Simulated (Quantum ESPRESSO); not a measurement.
## Monolayer InSe, strain +4 %: surface electronic structure

Wanted: the bands by layer, the work function or ionisation potential, and valence spectra of monolayer InSe, strain +4 %. Spin–orbit coupling is left out of the bands unless a step names it.

Calculated with Quantum ESPRESSO 7.5; DFT, PBEsol, plane waves, ultrasoft GBRV pseudopotentials, scalar-relativistic.

**1. The starting structure**

The cell holds 4 atoms: 2 Se and 2 In. Cell: a = 4.160 Å, b = 4.160 Å, c = 20.358 Å, α = 90.0°, β = 90.0°, γ = 120.0°. It derives from InSe. How the cell was made: sheets cut from a layered crystal; 1 sheet; biaxial strain (%): 4. Regions: L1, 1 atom (1 Se); L2, 1 atom (1 In); L3, 1 atom (1 In); rest, 1 atom (1 Se). Vacuum lies along c.

**2. Relaxing the atoms**

The cut or typed positions aren't at rest, and spectra shift with geometry, so the relaxation comes first. A dispersion term is on.

Contents of relax.in:

```
&control
  calculation = 'relax'
  prefix = 'pes'
  outdir = './tmp'
  pseudo_dir = './pp'
  tprnfor = .true.
  nstep = 45
  forc_conv_thr = 0.00117
/
&system
  ibrav = 0
  nat = 4
  ntyp = 2
  ecutwfc = 40.0
  ecutrho = 200.0
  occupations = 'smearing'
  nbnd = 27
  smearing = 'fd'
  degauss = 0.00147
  vdw_corr = 'dft-d3'
  dftd3_version = 4
/
&electrons
  conv_thr = 2.4e-08
  mixing_beta = 0.3
  electron_maxstep = 120
  mixing_mode = 'local-TF'
/
&ions
/
ATOMIC_SPECIES
Se 78.9710 se_pbesol_v1.uspp.F.UPF
In 114.8180 in_pbesol_v1.4.uspp.F.UPF
CELL_PARAMETERS angstrom
 4.160000000 0.000000000 0.000000000
 -2.080000000 3.602665680 0.000000000
 0.000000000 0.000000000 20.357712000
ATOMIC_POSITIONS crystal
Se 0.333333333 0.666666667 0.631589247
In 0.666666667 0.333333333 0.569360054
In 0.666666667 0.333333333 0.430805780
Se 0.333333333 0.666666667 0.368410753
K_POINTS automatic
6 6 1 0 0 0
```

Command:

```bash
$ OMP_NUM_THREADS=1 mpirun -n 4 pw.x -nk 4 -in relax.in > relax.out
```

Log:

```text
Program PWSCF v.7.5 starts

     This program is part of the open-source Quantum ESPRESSO suite
     for quantum simulation of materials; please cite
         "P. Giannozzi et al., J. Phys.:Condens. Matter 21 395502 (2009);
         "P. Giannozzi et al., J. Phys.:Condens. Matter 29 465901 (2017);
         "P. Giannozzi et al., J. Chem. Phys. 152 154105 (2020);
          URL
     in publications or presentations arising from this work. More details at

     Parallel version (MPI & OpenMP), running on       4 processor cores
     Number of MPI processes:                 4
     Threads/MPI process:                     1

     MPI processes distributed on     1 nodes
     506271 MiB available memory on the printing compute node when the environment starts

     Current dimensions of program PWSCF are:
     Max number of different atomic species (ntypx) = 10
     Max number of k-points (npk) =  40000
     Max angular momentum in pseudopotentials (lmaxx) =  4
     Message from routine setup:
     using ibrav=0 with symmetry is DISCOURAGED, use correct ibrav instead

     K-points division:     npool     =       4
     Subspace diagonalization in iterative solution of the eigenvalue problem:
     a serial algorithm will be used

     G-vector sticks info
     --------------------
     sticks:   dense  smooth     PW     G-vecs:    dense   smooth      PW
     Sum         847     673    199                98423    70319   11309

     Using Slab Decomposition

     bravais-lattice index     =            0
     lattice parameter (alat)  =       7.8613  a.u.
     unit-cell volume          =    2058.9361 (a.u.)^3
     number of atoms/cell      =            4
     number of atomic types    =            2
     number of electrons       =        38.00
     number of Kohn-Sham states=           27
     kinetic-energy cutoff     =      40.0000  Ry
     charge density cutoff     =     200.0000  Ry
     scf convergence threshold =      2.4E-08
     mixing beta               =       0.3000
     number of iterations used =            8  local-TF  mixing
     energy convergence thresh.=      1.0E-04
     force convergence thresh. =      1.2E-03
     Exchange-correlation= SLA  PW   PSX  PSC
                           (   1   4  10   8   0   0   0)
     nstep                     =           45

     celldm(1)=   7.861261  celldm(2)=   0.000000  celldm(3)=   0.000000
     celldm(4)=   0.000000  celldm(5)=   0.000000  celldm(6)=   0.000000

     crystal axes: (cart. coord. in units of alat)
               a(1) = (   1.000000   0.000000   0.000000 )
               a(2) = (  -0.500000   0.866025   0.000000 )
               a(3) = (   0.000000   0.000000   4.893681 )

     reciprocal axes: (cart. coord. in units 2 pi/alat)
               b(1) = (  1.000000  0.577350 -0.000000 )
               b(2) = (  0.000000  1.154701  0.000000 )
               b(3) = (  0.000000 -0.000000  0.204345 )

     PseudoPot. # 1 for Se read from file:
     ./pp/se_pbesol_v1.uspp.F.UPF
     Pseudo is Ultrasoft + core correction, Zval =  6.0
     Generated by new atomic code, or converted to UPF format
     Using radial grid of  877 points,  6 beta functions with:
                l(1) =   0
                l(2) =   0
                l(3) =   1
                l(4) =   1
                l(5) =   2
                l(6) =   2
     Q(r) pseudized with  8 coefficients,  rinner =    1.300   1.300   1.300
                                                       1.300   1.300

     PseudoPot. # 2 for In read from file:
     ./pp/in_pbesol_v1.4.uspp.F.UPF
     Pseudo is Ultrasoft + core correction, Zval = 13.0
     Generated by new atomic code, or converted to UPF format
     Using radial grid of  889 points,  6 beta functions with:
                l(1) =   0
                l(2) =   0
                l(3) =   1
                l(4) =   1
                l(5) =   2
                l(6) =   2
     Q(r) pseudized with  6 coefficients,  rinner =    1.400   1.400   1.400
                                                       1.400   1.400

     atomic species   valence    mass     pseudopotential
     Se                6.00    78.97100     Se( 1.00)
     In               13.00   114.81800     In( 1.00)

      6 Sym. Ops. (no inversion) found

   Cartesian axes

     site n.     atom                  positions (alat units)
         1        Se     tau(   1) = (  -0.0000000   0.5773503   3.0907962  )
         2        In     tau(   2) = (   0.5000000   0.2886751   2.7862663  )
         3        In     tau(   3) = (   0.5000000   0.2886751   2.1082260  )
         4        Se     tau(   4) = (  -0.0000000   0.5773503   1.8028846  )

     --------------------------------------------
     DFT-D3 Dispersion Correction (3-body terms):
     --------------------------------------------
       Reference C6 values for interpolation:

         atom   Coordination number   C6
         Se         0.000           427.35
         Se         0.990           427.57
         Se         1.981           421.05
         In         0.000          1515.48
         In         0.963          1357.98
         In         1.938           855.83
         In         2.935           621.66

       Values used:

         atom   Coordination number  R0_AB[au]  C6      C8
         Se         2.895            3.332    421.05  29958.37
         In         4.166            4.027    621.66  91928.88
         In         4.164            4.027    621.66  91928.88
         Se         2.893            3.332    421.05  29958.37

         Molecular C6 ( Ry / a.u.^6 ) =      8254.71

     number of k points=     7  Fermi-Dirac smearing, width (Ry)=  0.0015
                       cart. coord. in units 2pi/alat
        k(    1) = (   0.0000000   0.0000000   0.0000000), wk =   0.0555556
        k(    2) = (   0.0000000   0.1924501   0.0000000), wk =   0.3333333
        k(    3) = (   0.0000000   0.3849002   0.0000000), wk =   0.3333333
        k(    4) = (   0.0000000  -0.5773503   0.0000000), wk =   0.1666667
        k(    5) = (   0.1666667   0.2886751   0.0000000), wk =   0.3333333
        k(    6) = (   0.1666667   0.4811252   0.0000000), wk =   0.6666667
        k(    7) = (   0.3333333   0.5773503   0.0000000), wk =   0.1111111

     Dense  grid:    98423 G-vectors     FFT dimensions: (  36,  36, 180)

     Smooth grid:    70319 G-vectors     FFT dimensions: (  32,  32, 160)

     Estimated max dynamical RAM per process >     154.63 MB

     Estimated total dynamical RAM >     546.44 MB

     Initial potential from superposition of free atoms

     starting charge      34.9999, renormalised to      38.0000

[...]
Forces acting on atoms (cartesian axes, Ry/au):

     atom    1 type  1   force =     0.00000000    0.00000000    0.00197234
     atom    2 type  2   force =     0.00000000    0.00000000   -0.00325832
     atom    3 type  2   force =     0.00000000    0.00000000    0.00364137
     atom    4 type  1   force =     0.00000000    0.00000000   -0.00235539

     Total force =     0.005772     Total SCF correction =     0.000083
     Energy error            =      2.5E-04 Ry
     Gradient error          =      3.6E-03 Ry/Bohr

     number of scf cycles    =   8
     number of bfgs steps    =   7

     energy             old  =    -353.1617322531 Ry
     energy             new  =    -353.1619839820 Ry

     CASE: energy            _new < energy            _old

     new trust radius        =       0.0074759870 bohr
     new conv_thr            =       0.0000000006 Ry

ATOMIC_POSITIONS (crystal)
Se               0.3333333330        0.6666666670        0.6257912794
In               0.6666666670        0.3333333330        0.5679380835
In               0.6666666670        0.3333333330        0.4321192589
Se               0.3333333330        0.6666666670        0.3743172122

     XML data file
     NEW-OLD atomic charge density approx. for the potential

[...]
per-process dynamical memory:    83.7 Mb

     Self-consistent Calculation

[...]
total energy              =    -353.16203017 Ry
[...]
iteration #  4     ecut=    40.00 Ry     beta= 0.30
     Davidson diagonalization with overlap
     ethr =  7.05E-09,  avg # of iterations =  4.4

[...]
total cpu time spent up to now is      127.1 secs

     total energy              =    -353.16203013 Ry
     estimated scf accuracy    <       0.00000206 Ry

     iteration #  5     ecut=    40.00 Ry     beta= 0.30
     Davidson diagonalization with overlap
     ethr =  5.43E-09,  avg # of iterations =  2.0

     negative rho (up, down):  2.112E-04 0.000E+00

     total cpu time spent up to now is      128.4 secs

     total energy              =    -353.16203001 Ry
     estimated scf accuracy    <       0.00000076 Ry

     iteration #  6     ecut=    40.00 Ry     beta= 0.30
     Davidson diagonalization with overlap
     ethr =  2.00E-09,  avg # of iterations =  2.0

     negative rho (up, down):  2.607E-04 0.000E+00

     total cpu time spent up to now is      129.6 secs

     total energy              =    -353.16203023 Ry
     estimated scf accuracy    <       0.00000030 Ry

     iteration #  7     ecut=    40.00 Ry     beta= 0.30
     Davidson diagonalization with overlap
     ethr =  7.87E-10,  avg # of iterations =  2.0

     negative rho (up, down):  2.750E-04 0.000E+00

     total cpu time spent up to now is      130.9 secs

     total energy              =    -353.16203026 Ry
     estimated scf accuracy    <       0.00000008 Ry

     iteration #  8     ecut=    40.00 Ry     beta= 0.30
     Davidson diagonalization with overlap
     ethr =  2.20E-10,  avg # of iterations =  2.0

     negative rho (up, down):  3.327E-04 0.000E+00

     total cpu time spent up to now is      132.2 secs

     total energy              =    -353.16203025 Ry
     estimated scf accuracy    <       0.00000003 Ry

     iteration #  9     ecut=    40.00 Ry     beta= 0.30
     Davidson diagonalization with overlap
     ethr =  9.14E-11,  avg # of iterations =  1.9

     negative rho (up, down):  3.427E-04 0.000E+00

     total cpu time spent up to now is      133.5 secs

     total energy              =    -353.16203025 Ry
     estimated scf accuracy    <          5.0E-09 Ry

     iteration # 10     ecut=    40.00 Ry     beta= 0.30
     Davidson diagonalization with overlap
     ethr =  1.32E-11,  avg # of iterations =  2.3

     negative rho (up, down):  3.488E-04 0.000E+00

     total cpu time spent up to now is      134.8 secs

     total energy              =    -353.16203024 Ry
     estimated scf accuracy    <          1.3E-09 Ry

     iteration # 11     ecut=    40.00 Ry     beta= 0.30
     Davidson diagonalization with overlap
     ethr =  3.39E-12,  avg # of iterations =  3.4

     negative rho (up, down):  3.506E-04 0.000E+00

     total cpu time spent up to now is      135.7 secs

     End of self-consistent calculation

          k = 0.0000 0.0000 0.0000 (  8699 PWs)   bands (ev):

[...]
4.1271   4.2736   4.2736

          k = 0.0000 0.1925 0.0000 (  8764 PWs)   bands (ev):

[...]
4.2076   4.4681   4.8404

          k = 0.0000 0.3849 0.0000 (  8802 PWs)   bands (ev):

[...]
4.9154   5.0759   5.7322

          k = 0.0000-0.5774 0.0000 (  8822 PWs)   bands (ev):

[...]
5.5924   5.9465   6.1037

          k = 0.1667 0.2887 0.0000 (  8814 PWs)   bands (ev):

[...]
-15.1469 -15.0154 -13.4726 -13.3559  -6.7874  -5.4275  -3.9571  -3.4029
    -3.1708  -3.1005  -1.5874   1.2514   1.6715   2.3534   3.3844   3.5167
     4.1728   4.8397   5.1896

          k = 0.1667 0.4811 0.0000 (  8798 PWs)   bands (ev):

   -15.6813 -15.5760 -15.5746 -15.4294 -15.3404 -15.2787 -15.2706 -15.1836
   -15.1527 -14.9858 -13.0793 -12.9969  -7.1276  -6.2055  -4.2141  -3.7892
    -3.6306  -2.8708  -2.2242   1.2366   1.2869   2.7023   3.3697   3.4786
     4.9327   5.8324   5.8511

          k = 0.3333 0.5774 0.0000 (  8886 PWs)   bands (ev):

   -15.6885 -15.5913 -15.5794 -15.4379 -15.3311 -15.2862 -15.2710 -15.1690
   -15.1676 -14.9798 -12.9378 -12.8688  -7.1616  -6.2723  -4.7346  -4.3900
    -3.2681  -2.7473  -2.5940   1.1927   1.6061   2.6093   3.8168   4.2991
     5.3943   5.7975   6.3960

     the Fermi energy is    -0.9142 ev

!    total energy              =    -353.16203023 Ry
     estimated scf accuracy    <          4.1E-10 Ry
     smearing contrib. (-TS)   =      -0.00000000 Ry
     internal energy E=F+TS    =    -353.16203023 Ry

     The total energy is F=E-TS. E is the sum of the following terms:
     one-electron contribution =   -1107.32119708 Ry
     hartree contribution      =     568.25461123 Ry
     xc contribution           =    -133.50398132 Ry
     ewald contribution        =     319.46361184 Ry
     DFT-D3 Dispersion         =      -0.05507490 Ry

     convergence has been achieved in  11 iterations

     negative rho (up, down):  3.506E-04 0.000E+00

     Forces acting on atoms (cartesian axes, Ry/au):

     atom    1 type  1   force =     0.00000000   -0.00000000    0.00060263
     atom    2 type  2   force =     0.00000000    0.00000000   -0.00042945
     atom    3 type  2   force =     0.00000000    0.00000000    0.00066021
     atom    4 type  1   force =     0.00000000    0.00000000   -0.00083339

     Total force =     0.001295     Total SCF correction =     0.000078
     Energy error            =      4.6E-05 Ry
     Gradient error          =      8.3E-04 Ry/Bohr

     bfgs converged in   9 scf cycles and   8 bfgs steps
     (criteria: energy <  1.0E-04 Ry, force <  1.2E-03 Ry/Bohr)

     End of BFGS Geometry Optimization

     Final energy             =    -353.1620302302 Ry

     File ./tmp/pes.bfgs deleted, as requested
Begin final coordinates

ATOMIC_POSITIONS (crystal)
Se               0.3333333330        0.6666666670        0.6257912794
In               0.6666666670        0.3333333330        0.5679380835
In               0.6666666670        0.3333333330        0.4321192589
Se               0.3333333330        0.6666666670        0.3743172122
End final coordinates

     XML data file, charge density, pseudopotentials, collected wavefunctions

     Called by init_run:

     Called by electrons:

     Called by c_bands:

     Called by *egterg:

     Called by h_psi:
                                        0.00s GPU  (     811 calls)

     General routines

     Parallel routines

=------------------------------------------------------------------------------=
   JOB DONE.
=------------------------------------------------------------------------------=
```

Elapsed: 2.3 min, on 4 MPI ranks of Arm Neoverse V2, shared host; 9.1 min of CPU time.

Step by step:

```
step  energy less that of the first step (eV)  largest force (eV/Å)
   1                                   0.0000                0.5028
   2                                  -0.0105                0.4222
   3                                  -0.0192                0.3440
   4                                  -0.0287                0.2392
   5                                  -0.0377                0.2307
   6                                  -0.0437                0.2915
   7                                  -0.0475                0.2461
   8                                  -0.0510                0.0936
   9                                  -0.0516                0.0214
```

The atoms that moved most (Å):

```
atom     dx     dy      dz  length
 Se4  0.000  0.000   0.120   0.120
 Se1  0.000  0.000  -0.118   0.118
 In2  0.000  0.000  -0.029   0.029
 In3  0.000  0.000   0.027   0.027
```

The relaxed structure:

```cif
data_structure
_symmetry_space_group_name_H-M 'P 1'
_symmetry_Int_Tables_number 1
_cell_length_a 4.1600
_cell_length_b 4.1600
_cell_length_c 20.3577
_cell_angle_alpha 90.000
_cell_angle_beta 90.000
_cell_angle_gamma 120.000
_cell_volume 305.10
loop_
_atom_site_label
_atom_site_type_symbol
_atom_site_fract_x
_atom_site_fract_y
_atom_site_fract_z
_atom_site_occupancy
Se1 Se 0.33333 0.66667 0.62579 1
In2 In 0.66667 0.33333 0.56794 1
In3 In 0.66667 0.33333 0.43212 1
Se4 Se 0.33333 0.66667 0.37432 1
```

This step gave:

- free energy: -4805.0142 eV
- Fermi energy: -0.9142 eV
- gap on the k-mesh: 0.9098 eV

The relaxation ends 13 meV an atom lower, with a largest force of 0.021 eV/Å.

(Part 1 of 3 ends here.)

[Logs are printed without paths, hosts, clocks, repeated set-up lines and the standing remarks that a program may print on its own settings, such as how far it seeks lower states.]

[Hosts, paths, dates, database ids (printed as entryN), source tags and the programs' standing remarks are cut or masked in the printed files.]

[Maps of the electrostatic potential energy from the unnamed code leave out the sawtooth potential of an applied field or a dipole correction, so their vacuum need not be flat; work functions include it.]
